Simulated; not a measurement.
# Lattice dynamics of ScC (Fm-3m), part 2 of 2

Aim: the vibrations of ScC (Fm-3m), their spectra, and whether the structure is stable.

DFT PBEsol, scalar-relativistic, plane waves, PAW; PAW set soft_1.

So far. Step 3 (Relaxing to small forces for the phonons): The forces vanish by symmetry and the pressure is -0.001 GPa, within the tolerances set. The cell now holds 12.43 Å³/atom. The relaxed cell has a = 4.633 Å (conventional setting).

### 4. Modes at Γ

The zone centre comes first: it holds the modes that light can see, as far as symmetry allows. No field response is asked, since the mesh shows no gap.

input.yaml

```yaml
crystal:
  lattice:
    - [0.0, 2.3165593159, 2.3165593159]
    - [2.3165593159, 0.0, 2.3165593159]
    - [2.3165593159, 2.3165593159, 0.0]
  atoms:
    - { symbol: Sc, position: [0.0, 0.0, 0.0] }
    - { symbol: C, position: [0.5, 0.5, 0.5] }
kpoints:
  mp_grid: { grid: [16, 16, 16] }
hamiltonian:
  xc: pbesol
  pseudopotentials: { kind: paw, paw: { folder: soft_1 }, xc_functional: pbe }
scf:
  occupations: { method: methfessel_paxton, width: 0.2 }
output:
  eigenvalues: true
phonons:
  method: dfpt
```

On the command line:

```
$ dft run input.yaml --threads 4 --pin off --max-ram 10240MiB --backend cpu --events-out ev --progress --plain --runs-dir out
```

Numbers of over 12 decimals in the logs are rounded to 6 here.

The program printed:

```text
[...]
Crystal: 2 atoms, lattice volume = 24.863 Å³
Basis set: ecut = 420 eV, 531 PW (Γ), exchange–correlation on 48×48×48 points (8 copies of the dense FFT grid, shifted against one another)
Bands: 12, of which v1, the nominal top of the filled ones, is band 8 counted from 1 (7 counted from 0)
Symmetry: 48 space group operations
k-points: 349 of 4096 (irreducible under 8 space group operations, time reversal used)
[...]
SCF iter   1: F=—  HF=-2358.641757 eV  |F-HF|=—  |Δ(HF+E_count)|=         —  Δρ=5.14e-2  dr2=9.29e-1  ethr=3.10e-3  ⟨swp⟩=3.8  Hψ=18164  notcnv=0
[...]
SCF iter   8: F=-2358.450032 eV  HF=-2358.450032 eV  |F-HF|=4.55e-13  |Δ(HF+E_count)|=  3.64e-12  S|Δr|=    0.00e0  Δρ=1.91e-8  dr2=7.98e-14  ethr=1.00e-12  ⟨swp⟩=4.7  Hψ=13584  notcnv=0
SCF 1 converged in 8 iterations: F = -2358.450032 eV  dr2 = 7.98e-14
[...]
DFPT response loops at Γ: preconditioner auto → Kerker (q_TF=auto, 2.508 Å⁻¹) (partly filled bands, converged f_vac=0.000); β = 1.00, the filter's whole step (`scf.mixing.beta` (0.50) is not read by the response loops under this deck's `scf.mixing.preconditioner`; to damp them name `kerker` or `kerker_dos`, under which they read `scf.mixing.beta`, and type it under 1.00, their step now; both keys bind the ground state too); Broyden in place of MSR1
SCF converged after 8 iterations
[...]
Free energy (F): -2358.450032 eV
[...]
Internal energy: -2358.451448 eV  (E = F + TS)
E sigma→0 (E₀):  -2358.450386 eV
Entropy (-TS):   0.001416 eV (0.708 meV/atom)
Fermi energy:    10.568247 eV
[...]
--- Band table (eV; the first three rows and the last of 349) ---
  k-point 0: bands = [... 4 lower, 0.2338, 12.7825, 12.7825, 12.7825, 13.6860, 13.6860, 13.6860, 14.8382]
  k-point 1: bands = [... 4 lower, 0.3094, 12.2960, 12.4296, 12.4296, 13.8136, 13.8136, 13.9730, 15.1911]
  k-point 2: bands = [... 4 lower, 0.5304, 11.4034, 11.7935, 11.7935, 14.0486, 14.0486, 14.3407, 15.9645]
  k-point 348: bands = [... 4 lower, 2.4818, 9.2032, 9.2032, 9.5371, 15.2443, 15.2443, 16.6899, 17.6644]
--- Phonons (Γ-DFPT): 2 representative perturbations + reference, on 349 of 4096 k-points (Σ response iterations 7) ---
  k mesh reduced under 8 symmetry operations, with k and −k counted as one. Each operation leaves every solved perturbation unchanged. A smaller set is not used because it would not reduce the number of displacements times k-points to solve
  ASR residual: 8.841e-6 → 0.000e0 eV/Å²; symmetrization residual: 1.854e-7 eV/Å²
  ASR residual per site (eV/Å²): 3.35e-6 8.84e-6
  Γ frequencies (cm⁻¹): 0.00 0.00 0.00 445.68 445.68 445.68
  non-analytic LO–TO correction: not included (Born effective charges unavailable; polar crystals: no LO–TO splitting at Γ)
```

Run time: 7.6 s. Hardware: 4 threads of Arm Neoverse V1, shared host; peak memory 0.59 GiB.

This step gave:

```yaml
sum_rule_residual_before_enforcement: 8.84e-6 eV/Å²
point_group: m-3m
highest_optical_mode_at_the_zone_centre_no_lo_to_term: 445.7 cm⁻¹
lowest_optical_zone_centre_mode: 445.7 cm⁻¹
```

Patterns of degenerate modes are one choice out of their space. The modes at Γ (shares of kinetic energy by element, %):

| mode | frequency (cm⁻¹) | symmetry | Sc % | C % |
| --- | --- | --- | --- | --- |
| 1 | 0.0 | acoustic | 79 | 21 |
| 2 | 0.0 | acoustic | 79 | 21 |
| 3 | 0.0 | acoustic | 79 | 21 |
| 4 | 445.7 | T1u | 21 | 79 |
| 5 | 445.7 | T1u | 21 | 79 |
| 6 | 445.7 | T1u | 21 | 79 |

Displacements in mode 5 (445.7 cm⁻¹), the largest set to 1:
```
Sc1  0.00  0.00 -0.27
C2   0.00  0.00  1.00
```

Before it was imposed, the acoustic sum rule was missed by 8.8e-6 eV/Å². Small misses are needed for a sound result but don't prove that mesh and cutoff are converged. The lowest optical mode is real, 446 cm⁻¹.

### 5. The dispersion

Stability and thermal properties need the whole zone. Linear response on a 4×4×4 q mesh gives force constants as far as a supercell of that size would.

input.yaml: that of step 4 with these lines changed.

```diff
@@ -19 +19,8 @@
   method: dfpt
+  qmesh: [4, 4, 4]
+  temperatures: { t_max: 1000, t_step: 50 }
+  qpath:
+    path:
+      - [[0.0, 0.0, 0.0], [0.5, 0.0, 0.5], [0.625, 0.25, 0.625]]
+      - [[0.375, 0.375, 0.75], [0.0, 0.0, 0.0], [0.5, 0.5, 0.5], [0.5, 0.25, 0.75], [0.5, 0.0, 0.5]]
+    npoints: 10
```

The program printed:

```text
[...]
Crystal: 2 atoms, lattice volume = 24.863 Å³
Basis set: ecut = 420 eV, 531 PW (Γ), exchange–correlation on 48×48×48 points (8 copies of the dense FFT grid, shifted against one another)
Bands: 12, of which v1, the nominal top of the filled ones, is band 8 counted from 1 (7 counted from 0)
Symmetry: 48 space group operations
k-points: 145 of 4096
[...]
SCF iter   1: F=—  HF=-2358.641723 eV  |F-HF|=—  |Δ(HF+E_count)|=         —  Δρ=5.14e-2  dr2=9.29e-1  ethr=3.10e-3  ⟨swp⟩=3.8  Hψ=7546  notcnv=0
[...]
SCF iter   8: F=-2358.450032 eV  HF=-2358.450032 eV  |F-HF|=4.55e-13  |Δ(HF+E_count)|=  4.55e-12  S|Δr|=    0.00e0  Δρ=2.24e-8  dr2=1.36e-13  ethr=1.00e-12  ⟨swp⟩=4.8  Hψ=5692  notcnv=0
SCF 1 converged in 8 iterations: F = -2358.450032 eV  dr2 = 1.36e-13
[...]
phonons: the bands overlap, so this run is a metal and interpolates without the dipole-dipole term. If the crystal is really an insulator or semiconductor, its LO-TO splitting is missing
NSCF: frozen V_eff on 145 k-points
[...]
DFPT response loops at q = (0, 0, 0) (fractional): preconditioner auto → Kerker (q_TF=auto, 2.508 Å⁻¹) (partly filled bands, converged f_vac=0.000); β = 1.00, the filter's whole step (`scf.mixing.beta` (0.50) is not read by the response loops under this deck's `scf.mixing.preconditioner`; to damp them name `kerker` or `kerker_dos`, under which they read `scf.mixing.beta`, and type it under 1.00, their step now; both keys bind the ground state too); Broyden in place of MSR1
[...]
SCF converged after 8 iterations
[...]
Free energy (F): -2358.450032 eV
[...]
Internal energy: -2358.451448 eV  (E = F + TS)
E sigma→0 (E₀):  -2358.450386 eV
Entropy (-TS):   0.001416 eV (0.708 meV/atom)
Fermi energy:    10.568247 eV
[...]
--- Band table (eV; the first three rows and the last of 145) ---
  k-point 0: bands = [... 4 lower, 0.2338, 12.7825, 12.7825, 12.7825, 13.6860, 13.6860, 13.6860, 14.8382]
  k-point 1: bands = [... 4 lower, 0.3094, 12.2960, 12.4296, 12.4296, 13.8136, 13.8136, 13.9730, 15.1911]
  k-point 2: bands = [... 4 lower, 0.5304, 11.4034, 11.7935, 11.7935, 14.0486, 14.0486, 14.3407, 15.9645]
  k-point 144: bands = [... 4 lower, 2.4818, 9.2032, 9.2032, 9.5371, 15.2443, 15.2443, 16.6899, 17.6644]
--- Phonons (Γ-DFPT): 2 representative perturbations + reference (Σ response iterations 7) ---
  ASR residual: 1.469e-5 → 0.000e0 eV/Å²; symmetrization residual: 1.377e-7 eV/Å²
  ASR residual per site (eV/Å²): 2.99e-6 1.47e-5
  Γ frequencies (cm⁻¹): 0.00 0.00 0.00 445.68 445.68 445.68
--- Phonons (arbitrary-q DFPT): 8 irreducible q on the 4×4×4 mesh ---
  q = [0.0000, 0.0000, 0.0000] (star 1, of the zone-centre solve; hermiticity 3.98e-8, symmetrization 3.97e-13): -0.00 -0.00 0.00 445.68 445.68 445.68
  q = [0.0000, 0.0000, 0.2500] (star 8, 2 solved perturbations on 2176 of 4096 k-point pairs; hermiticity 7.08e-8, symmetrization 2.81e-13): 158.61 158.61 235.02 392.17 392.17 456.50
[...]
q = [0.0000, 0.2500, 0.2500] (star 6, 4 solved perturbations in 3616 linear systems a pass and spin channel, the states on 1160 of 4096 k-point pairs; hermiticity 1.38e-7, symmetrization 7.28e-14): 145.46 145.46 270.42 413.07 435.78 435.78
[...]
sum rule: each row above includes the acoustic sum rule's correction from the zone centre's row sums; it moved no ω² by more than (0.58 cm⁻¹)²
  mesh force constants: q→R imaginary residual 2.90e-18; ASR residual 1.469e-5 → 0.000e0 eV/Å²; symmetrization residual 1.421e-14 eV/Å²
  interpolated dispersion: 62 rows × 6 modes
  density of states and harmonic sums: on the 24×24×24 q-mesh, interpolated from the force constants of a 4×4×4 supercell (no non-analytic term)
  largest difference from the sums on the solved wave vectors: F 1.12e-2 eV, S 1.52e-5 and C_V 4.04e-6 eV/K
  zero-point energy: 0.122199 eV/cell   skipped modes (ω ≤ 0): 3   left out of the sums: 3.62e-5 of the cell's modes: C_V's classical limit lies that fraction below 3 k_B per atom; for a crystal, a wire or a layer, F and S can be off by more, and a phonons.interpolated_qmesh denser along its periods is the remedy for the sampling
```

Wall time 4.2 min (4 threads); peak memory 3 GiB.

This step gave:

* sum-rule residual before enforcement: 1.47e-5 eV/Å²
* lowest frequency on the path: 0 cm⁻¹
* highest frequency on the path or at a solved wavevector: 490.9 cm⁻¹
* mean frequency: 328.5 cm⁻¹
* Debye temperature (second moment): 638 K
* logarithmic mean frequency: 310.2 cm⁻¹
* lowest mode on the q mesh (acoustic modes at Γ apart): 145.5 cm⁻¹
* zero-point energy per atom: 61.1 meV
* heat capacity at 300 K: 20.16 J/(mol atoms K)
* vibrational entropy at 300 K: 17.64 J/(mol atoms K)

Frequencies (cm⁻¹) solved at each irreducible wavevector; negative means imaginary. Frequencies by wavevector, by row:

| q in reciprocal lattice units | star | mode 1 | mode 2 | mode 3 | mode 4 | mode 5 | mode 6 |
| --- | --- | --- | --- | --- | --- | --- | --- |
| 0 0 0 | 1 | 0 | 0 | 0 | 445.7 | 445.7 | 445.7 |
| 0 0 0.25 | 8 | 158.6 | 158.6 | 235 | 392.2 | 392.2 | 456.5 |
| 0 0 -0.5 | 4 | 241.7 | 241.7 | 291.4 | 375 | 375 | 490.9 |
| 0 0.25 0.25 | 6 | 145.5 | 145.5 | 270.4 | 413.1 | 435.8 | 435.8 |
| 0 0.25 -0.5 | 24 | 227.1 | 255.8 | 308 | 385.6 | 398.5 | 474.3 |
| 0 0.25 -0.25 | 12 | 224.9 | 243.3 | 279.3 | 334.7 | 431.3 | 453.4 |
| 0 -0.5 -0.5 | 3 | 219.3 | 219.3 | 339.7 | 426.8 | 426.8 | 481.3 |
| 0.25 -0.5 -0.25 | 6 | 241.7 | 281.9 | 281.9 | 329.8 | 441.1 | 441.1 |

Interpolated from a 4×4×4 q mesh. Phonon branches along the path, in cm⁻¹:

| point | branch 1 | branch 2 | branch 3 | branch 4 | branch 5 | branch 6 |
| --- | --- | --- | --- | --- | --- | --- |
| Γ | 0 | 0 | 0 | 446 | 446 | 446 |
| halfway | 146 | 146 | 270 | 413 | 436 | 436 |
| X | 219 | 219 | 340 | 427 | 427 | 481 |
| halfway | 221 | 235 | 334 | 413 | 416 | 477 |
| U | 229 | 265 | 313 | 390 | 399 | 464 |
| jump to K | 229 | 265 | 313 | 390 | 399 | 464 |
| halfway | 160 | 203 | 263 | 347 | 430 | 452 |
| Γ | 0 | 0 | 0 | 446 | 446 | 446 |
| halfway | 159 | 159 | 235 | 392 | 392 | 456 |
| L | 242 | 242 | 291 | 375 | 375 | 491 |
| halfway | 244 | 261 | 296 | 362 | 406 | 467 |
| W | 242 | 282 | 282 | 330 | 441 | 441 |
| halfway | 232 | 237 | 326 | 382 | 425 | 471 |
| X | 219 | 219 | 340 | 427 | 427 | 481 |

The phonon branches as a text plot (rows in cm⁻¹):

```
    481 |         *******                     ********        ***
    460 |        *       ***   **          ***        ***   **
    440 |***********        *** ***********              ***
    419 |  *   *    ****   *   *    *     *            **   *****
    399 |   ***         ***       **       **        **       *
    378 |                  *                 ********
    358 |                   *    *                   ***    **
    337 |         ******     ****                       ****  ***
    317 |        *      ***                                 **
    297 |       *          *                   **********  *
    276 |      *           *****              *        *****
    256 |               ***  ** *            *     ****     *
    235 |    **        * ******* *          *  ****************
    215 |         *******                     *                **
    194 |   *    *             ** **       * *
    174 |       *                *
    153 |      *                *         * *
    133 |  *                      ***      *
    112 |    **                  *       *
     92 |                         ***     *
     72 | * *                        *
     51 |  *                        *   **
     31 | *                          *  *
     10 |*                            **
         Γ           X  U|K            Γ         L        W     X
```

Tetrahedra on a 24×24×24 mesh, mean over bins of 5 cm-1. Interpolated from a 4×4×4 q mesh. The phonon density of states by wavenumber; read off at these points:

wavenumber (cm⁻¹), phonon density of states (1/cm⁻¹/cell) and a bar:
```
        2     0.0000 
       18     0.0001 
       38     0.0004 
       52     0.0007 
       72     0.0012 #
       88     0.0016 #
      102     0.0020 #
      122     0.0027 #
      138     0.0033 ##
      152     0.0040 ##
      172     0.0055 ###
      188     0.0071 ####
      208     0.0112 ######
      222     0.0246 #############
      238     0.0370 ####################
      242     0.0559 ##############################
      258     0.0174 #########
      272     0.0143 ########
      288     0.0228 ############
      292     0.0335 ##################
      308     0.0106 ######
      322     0.0063 ###
      342     0.0087 #####
      358     0.0186 ##########
      368     0.0229 ############
      372     0.0203 ###########
      392     0.0156 ########
      408     0.0201 ###########
      422     0.0321 #################
      428     0.0432 #######################
      442     0.0126 #######
      458     0.0271 ###############
      472     0.0333 ##################
      478     0.0168 #########
      492     0.0001
```

Phonopy on the run's constants, 21x21x21 mesh, Gaussian sigma 3.7 cm-1. Interpolated from a 4×4×4 q mesh. Table of partial phonon density of states by wavenumber; read off at these points; values in 1/cm⁻¹/cell:

| wavenumber (cm⁻¹) | C | Sc |
| --- | --- | --- |
| -10.0 | 0 | 0 |
| 0.0 | 1.0e-5 | 3.0e-5 |
| 10.0 | 0 | 6.1e-7 |
| 20.0 | 3.2e-5 | 1.2e-4 |
| 30.0 | 6.6e-5 | 2.3e-4 |
| 40.0 | 8.9e-5 | 3.1e-4 |
| 50.0 | 1.9e-4 | 6.7e-4 |
| 60.0 | 1.3e-4 | 4.4e-4 |
| 70.0 | 3.1e-4 | 0.00106 |
| 80.0 | 2.6e-4 | 9.2e-4 |
| 90.0 | 3.8e-4 | 0.00132 |
| 100.0 | 5.1e-4 | 0.00181 |
| 110.0 | 3.6e-4 | 0.00127 |
| 120.0 | 6.6e-4 | 0.00230 |
| 130.0 | 6.8e-4 | 0.00247 |
| 140.0 | 6.5e-4 | 0.00235 |
| 150.0 | 8.8e-4 | 0.00333 |
| 160.0 | 9.0e-4 | 0.00353 |
| 170.0 | 0.00106 | 0.00433 |
| 180.0 | 0.00116 | 0.00505 |
| 190.0 | 0.00126 | 0.00572 |
| 200.0 | 0.00161 | 0.00797 |
| 210.0 | 0.00185 | 0.0100 |
| 220.0 | 0.00338 | 0.0184 |
| 230.0 | 0.00361 | 0.0247 |
| 234.3 | 0.00367 | 0.0303 |
| 240.0 | 0.00300 | 0.0392 |
| 250.0 | 0.00159 | 0.0228 |
| 260.0 | 0.00129 | 0.0150 |
| 270.0 | 0.00110 | 0.0137 |
| 280.0 | 6.4e-4 | 0.0133 |
| 290.0 | 0.00148 | 0.0253 |
| 293.8 | 0.00179 | 0.0277 |
| 300.0 | 0.00149 | 0.0191 |
| 310.0 | 6.7e-4 | 0.00919 |
| 320.0 | 3.2e-4 | 0.00657 |
| 330.0 | 8.9e-4 | 0.00449 |
| 340.0 | 0.00668 | 0.0015 |
| 350.0 | 0.0144 | 0.00125 |
| 360.0 | 0.0180 | 0.00181 |
| 363.1 | 0.0193 | 0.00197 |
| 370.0 | 0.0183 | 0.00198 |
| 380.0 | 0.0133 | 0.00177 |
| 390.0 | 0.0137 | 0.00207 |
| 400.0 | 0.0152 | 0.00239 |
| 410.0 | 0.0180 | 0.00314 |
| 420.0 | 0.0237 | 0.00478 |
| 425.8 | 0.0294 | 0.00635 |
| 430.0 | 0.0258 | 0.00566 |
| 440.0 | 0.0111 | 0.00225 |
| 450.0 | 0.0182 | 0.00201 |
| 460.0 | 0.0262 | 0.00126 |
| 470.0 | 0.0296 | 7.8e-4 |
| 480.0 | 0.0131 | 2.0e-4 |
| 490.0 | 0.00191 | 5.8e-6 |
| 500.0 | 2.2e-5 | 0 |
| 510.0 | 0 | 0 |

Second derivatives of the energy by pair, one row for each kind of neighbour of each atom listed. Each entry sums the pair over the periodic images of the supercell that the q mesh stands for, and in a polar crystal it holds the long-range dipole part too. Force constants by pair, by row:

| atom | neighbour | distance (Å) | third of the trace (eV/Å²) | along the pair's line (eV/Å²) |
| --- | --- | --- | --- | --- |
| Sc1 | itself | 0 | 12.11 | – |
| Sc1 | C | 2.317 | -1.042 | -2.115 |
| Sc1 | Sc | 3.276 | -0.4388 | -1.253 |
| Sc1 | C | 4.012 | 0.0053 | 0.0926 |
| Sc1 | Sc | 4.633 | 0.1186 | 0.3161 |
| Sc1 | C | 5.18 | -0.0413 | -0.1117 |
| Sc1 | Sc | 5.674 | -0.0202 | -0.0978 |
| Sc1 | Sc | 6.552 | 0.0135 | 0.0623 |
| Sc1 | C | 6.95 | 0.0143 | 0.0369 |
| C2 | itself | 0 | 7.193 | – |
| C2 | Sc | 2.317 | -1.042 | -2.115 |
| C2 | C | 3.276 | -0.0671 | -0.6696 |
| C2 | Sc | 4.012 | 0.0053 | 0.0926 |
| C2 | C | 4.633 | -0.0043 | 0.1134 |
| C2 | Sc | 5.18 | -0.0413 | -0.1117 |
| C2 | C | 5.674 | -0.0206 | -0.0818 |
| C2 | C | 6.552 | 0.0856 | 0.2561 |
| C2 | Sc | 6.95 | 0.0143 | 0.0369 |

Harmonic thermodynamic functions per atom, from the density of states. Interpolated from a 4×4×4 q mesh. Thermodynamic functions, by row:

| T (K) | F_vib (meV/atom) | S (J/mol-atom/K) | C_V (J/mol-atom/K) |
| --- | --- | --- | --- |
| 0 | 61.1 | 0 | 0 |
| 50 | 61.05 | 0.344 | 1.056 |
| 100 | 60.4 | 2.54 | 6.361 |
| 200 | 53.89 | 10.26 | 15.93 |
| 300 | 39.33 | 17.64 | 20.16 |
| 400 | 17.79 | 23.73 | 22.06 |
| 500 | -9.49 | 28.77 | 23.03 |
| 600 | -41.57 | 33.02 | 23.59 |
| 700 | -77.73 | 36.68 | 23.94 |
| 800 | -117.5 | 39.9 | 24.17 |
| 900 | -160.3 | 42.75 | 24.33 |
| 1000 | -206 | 45.32 | 24.44 |

Harmonic mean-square displacement, third of the trace. Interpolated from a 4×4×4 q mesh. Mean square displacements, by row:

| T (K) | Sc1 U_eq (Å²) | C2 U_eq (Å²) |
| --- | --- | --- |
| 0 | 0.0016 | 0.00383 |
| 100 | 0.00193 | 0.00415 |
| 300 | 0.00388 | 0.00653 |
| 600 | 0.00732 | 0.01149 |

Symmetry leaves 8 wavevectors to solve. The lowest mode among them, the acoustic zeros apart, lies at q = (0, 0.25, 0.25) and is real, 145 cm⁻¹.

### 6. Isotope substitution

An isotope changes the mass and not the force constants, so no new electronic calculation is needed; the shifts show which modes move this element.

The same force constants with the mass of C changed from 12.011 to 13.003 u (phonopy, no LO-TO term). Both lists are sorted by frequency; levels can cross, so a row need not hold one and the same mode. Modes under 3 cm⁻¹ are left out. Isotope shifts, by row:

| q | rank | natural mass (cm⁻¹) | changed mass (cm⁻¹) |
| --- | --- | --- | --- |
| 0 0 0 | 4 | 445.7 | 432.1 |
| 0 0 0 | 5 | 445.7 | 432.1 |
| 0 0 0 | 6 | 445.7 | 432.1 |
| 0 0 0.25 | 1 | 158.6 | 157.3 |
| 0 0 0.25 | 2 | 158.6 | 157.3 |
| 0 0 0.25 | 3 | 235 | 233.7 |
| 0 0 0.25 | 4 | 392.2 | 380 |
| 0 0 0.25 | 5 | 392.2 | 380 |
| 0 0 0.25 | 6 | 456.5 | 441.3 |
| 0 0 -0.5 | 1 | 241.7 | 241.7 |
| 0 0 -0.5 | 2 | 241.7 | 241.7 |
| 0 0 -0.5 | 3 | 291.4 | 291.4 |
| 0 0 -0.5 | 4 | 375 | 360.4 |
| 0 0 -0.5 | 5 | 375 | 360.4 |
| 0 0 -0.5 | 6 | 490.9 | 471.8 |
| 0 0.25 0.25 | 1 | 145.5 | 144.2 |
| 0 0.25 0.25 | 2 | 145.5 | 144.2 |
| 0 0.25 0.25 | 3 | 270.4 | 270.1 |
| 0 0.25 0.25 | 4 | 413.1 | 397.5 |
| 0 0.25 0.25 | 5 | 435.8 | 422.4 |
| 0 0.25 0.25 | 6 | 435.8 | 422.4 |

A mode of this element alone would shift by -3.89 %. The highest zone-centre frequency without the field goes from 445.7 to 432.1 cm⁻¹ (-3.1 %). The product of the frequency ratios over all optical modes at Γ is 0.911; the product rule, (m/m′)^(3k/2) (M′/M)^(3/2) with k = 1 such atoms and M the mass of the cell, gives 0.911.

### 7. Outcome

```
space group after relaxation (within 0.01 Å)            : Fm-3m
volume per atom                                         : 12.4 Å³
electronic character                                    : no gap on this mesh
highest optical mode at the zone centre (no LO-TO term) : 446 cm⁻¹
lowest optical zone-centre mode                         : 446 cm⁻¹
lowest mode on the q mesh (acoustic modes at Γ apart)   : 145 cm⁻¹
highest frequency on the path or at a solved wavevector : 491 cm⁻¹
zero-point energy per atom                              : 61.1 meV
heat capacity at 300 K                                  : 20.2 J/(mol atoms K)
vibrational entropy at 300 K                            : 17.6 J/(mol atoms K)
Debye temperature (second moment)                       : 638 K
imaginary modes on the 4×4×4 q mesh                     : none
```

In words: The structure is a minimum as far as tested: no mode is imaginary at the 8 irreducible wavevectors of the 4×4×4 mesh, and the softest away from the acoustic zeros lies at 145 cm⁻¹. The optical modes at Γ form one degenerate level at 446 cm⁻¹. The highest mode in this list at Γ, 445.7 cm⁻¹, is mostly motion of C (79 % of the kinetic energy). With no gap, or one that is small against the smearing, the frequencies hang on the k mesh and the smearing, most of all near Kohn anomalies. The phonon runs are without spin polarisation, although the cell has an odd electron count. The PAW files were made for PBE and serve the other functionals too. These are harmonic frequencies at zero temperature: anharmonic shifts, linewidths and thermal expansion are left out.

[Logs are printed without paths, hosts, clocks, repeated set-up lines and the standing remarks that a program may print on its own settings, such as how far it seeks lower states.]

[Hosts, paths, dates, database ids (printed as entryN), source tags and the programs' standing remarks are cut or masked in the printed files.]
